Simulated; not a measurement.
# Pt3PbC, mode at Γ of 122.0i cm⁻¹, pattern of space group no. 160: energy from the parent against largest atomic shift, fitted and tested on a withheld row

System: Pt3PbC, mode at Γ of 122.0i cm⁻¹, pattern of space group no. 160, 3 Pt, 1 Pb and 1 C in the cell. Cell as run: a = 4.281, b = 4.281, c = 4.281 Å, angles 90.0, 90.0, 90.0°, 5 atoms. From the study “Pt3PbC (Pm-3m): a soft mode frozen in”.

Method: DFT PBEsol, scalar-relativistic, plane waves, PAW; PAW set soft_1. Settings shared by all rows: cutoff 420 eV, Methfessel-Paxton occupations, smearing width 0.2 eV. Each path keeps the symmetry of its pattern, so a lower phase may lie along a pattern not tried. Spin-orbit coupling is left out, which can matter for the heavy elements here. A phonon run warned that its eigensolver left some bands unconverged in a pass.

The table, with one value held back:

```csv
largest atomic shift (Å),energy from the parent (meV/atom)
0,0.00
0.04,-0.29
0.08,-1.12
0.14,-3.15
0.22,?
0.32,-5.74
0.45,5.86
```

Q: Fit the rows given and predict the energy from the parent at largest atomic shift = 0.22 Å.

**Law.** Measured from the parent, where it is zero, the energy is expanded in even powers of the amplitude, as for a mode whose two signs are alike. In symbols, E = c2 u² + c4 u⁴ + c6 u⁶, with energy from the parent in meV/atom.

**Fit.** Least squares on 5 rows gives c2 = -189.16, c4 = 1527.69 and c6 = -2225.46.

```csv
largest atomic shift (Å),computed,fit,computed − fit
0.04,-0.29,-0.299,0.009
0.08,-1.12,-1.149,0.029
0.14,-3.15,-3.137,-0.013
0.32,-5.74,-5.741,0.001
0.45,5.86,5.860,0.000
```

The quadratic term is negative, so the parent is unstable along this mode; the fit's minimum lies at u = 0.272 Å, 6.53 meV/atom down.

**Prediction.** At largest atomic shift = 0.22 Å the law predicts -5.829 meV/atom. The computed value is -5.92 meV/atom, 0.091 below the prediction (1.6 % of it). The row lies between fitted rows, so this is an interpolation. The miss is 6.3 times the rms residual of the fit, 0.015.

Measured cost of this study's runs, whether or not they are used above (PBEsol, Pt3PbC, 5 atoms, cutoff 420 eV), all on 4 threads of Arm Neoverse V2, shared host:

| run | k-mesh | q-mesh | runs | wall time |
| --- | --- | --- | --- | --- |
| SCF | 4×4×4 | – | 1 | 0.71 s |
| cell relaxation | 8×8×8 | – | 3 | 5.6 s to 1.8 min each |
| DFPT phonons | 8×8×8 | – | 1 | 49 s |
| DFPT phonons | 8×8×8 | 4×4×4 | 3 | 20 to 21 min each |
| SCF | 8×8×8 | – | 16 | 1.6 to 7 s each |
| cell relaxation | 10×10×8 | – | 1 | 59 s |
| DFPT phonons | 10×10×8 | – | 1 | 2.8 min |

[Logs are printed without paths, hosts, clocks, repeated set-up lines and the standing remarks that a program may print on its own settings, such as how far it seeks lower states.]

[Hosts, paths, dates, database ids (printed as entryN), source tags and the programs' standing remarks are cut or masked in the printed files.]
